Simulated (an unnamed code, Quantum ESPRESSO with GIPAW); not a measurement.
# From a shielding tensor to span, skew and asymmetry: 29Si in SiO2

A GIPAW calculation (PBEsol, plane-wave PAW, Quantum ESPRESSO with GIPAW in a patched development version; no macroscopic shape term) gives this shielding tensor, in ppm and Cartesian axes, for one Si site of SiO2 (atom 1; SiO4, Q4; site symmetry 2):

```
    414.91        4.67        4.74
      4.67      420.31       -2.73
     -6.99        4.03      439.02
```

The cell is the R32 form of a database entry, atoms relaxed, static and at 0 K.

**Task.** Find the isotropic shielding, the principal values, span and skew, and the reduced anisotropy and asymmetry.

1. The isotropic value is a third of the trace: (414.91 + 420.31 + 439.02) / 3 = 424.7 ppm.

2. Line positions depend to first order on the symmetric part alone, (σ + σᵀ)/2. The antisymmetric part, at most 5.9 ppm here, drops out. Less the isotropic value, the symmetric part is

```
     -9.84        4.67       -1.12
      4.67       -4.44        0.65
     -1.12        0.65       14.27
```

3. For this traceless matrix D, let p = tr(D²)/6 = 61.19 and q = det(D)/2 = 157.3. With φ = arccos(q / p^(3/2)) / 3 = 23.61°, the eigenvalues are 2√p cos(φ + 120°·m): 14.3, -1.7 and -12.6. So σ11 = 412.2, σ22 = 423.0 and σ33 = 439.1 ppm.

4. Span Ω = σ33 − σ11 = 26.9 ppm. Skew κ = 3(σ_iso − σ22)/Ω = 0.19.

5. In the Haeberlen order, zz is the value farthest from σ_iso (439.1), yy the nearest (423.0). The reduced anisotropy is σ_zz − σ_iso = 14.3 ppm and η = (σ_yy − σ_xx)/(σ_zz − σ_iso) = 0.76.

6. From the shielding alone, a static powder pattern of a rigid site is 26.9 ppm wide, with its peak 16.1 ppm from the most shielded edge.

Measured cost of this study's runs, whether or not they are used above (PBEsol, SiO2, 9 atoms, k-mesh 3×3×3, cutoff 55 Ry), all on 4 MPI ranks of Arm Neoverse V2, shared host:

| program | run | wall time |
| --- | --- | --- |
| Quantum ESPRESSO's pw.x | SCF | 33 s |
| Quantum ESPRESSO's gipaw.x | NMR shieldings | 2 min |

Each time is that of one step. Some steps read the files of earlier runs, which need not all be listed here.

[Banner, clock, file and message-heading lines were taken out of the pw.x and gipaw.x logs.]

[Logs are printed without paths, hosts, clocks, repeated set-up lines and the standing remarks that a program may print on its own settings, such as how far it seeks lower states.]

[Hosts, paths, dates, database ids (printed as entryN), source tags and the programs' standing remarks are cut or masked in the printed files.]

[This study's Quantum ESPRESSO runs used a patched development version (8.0dev).]
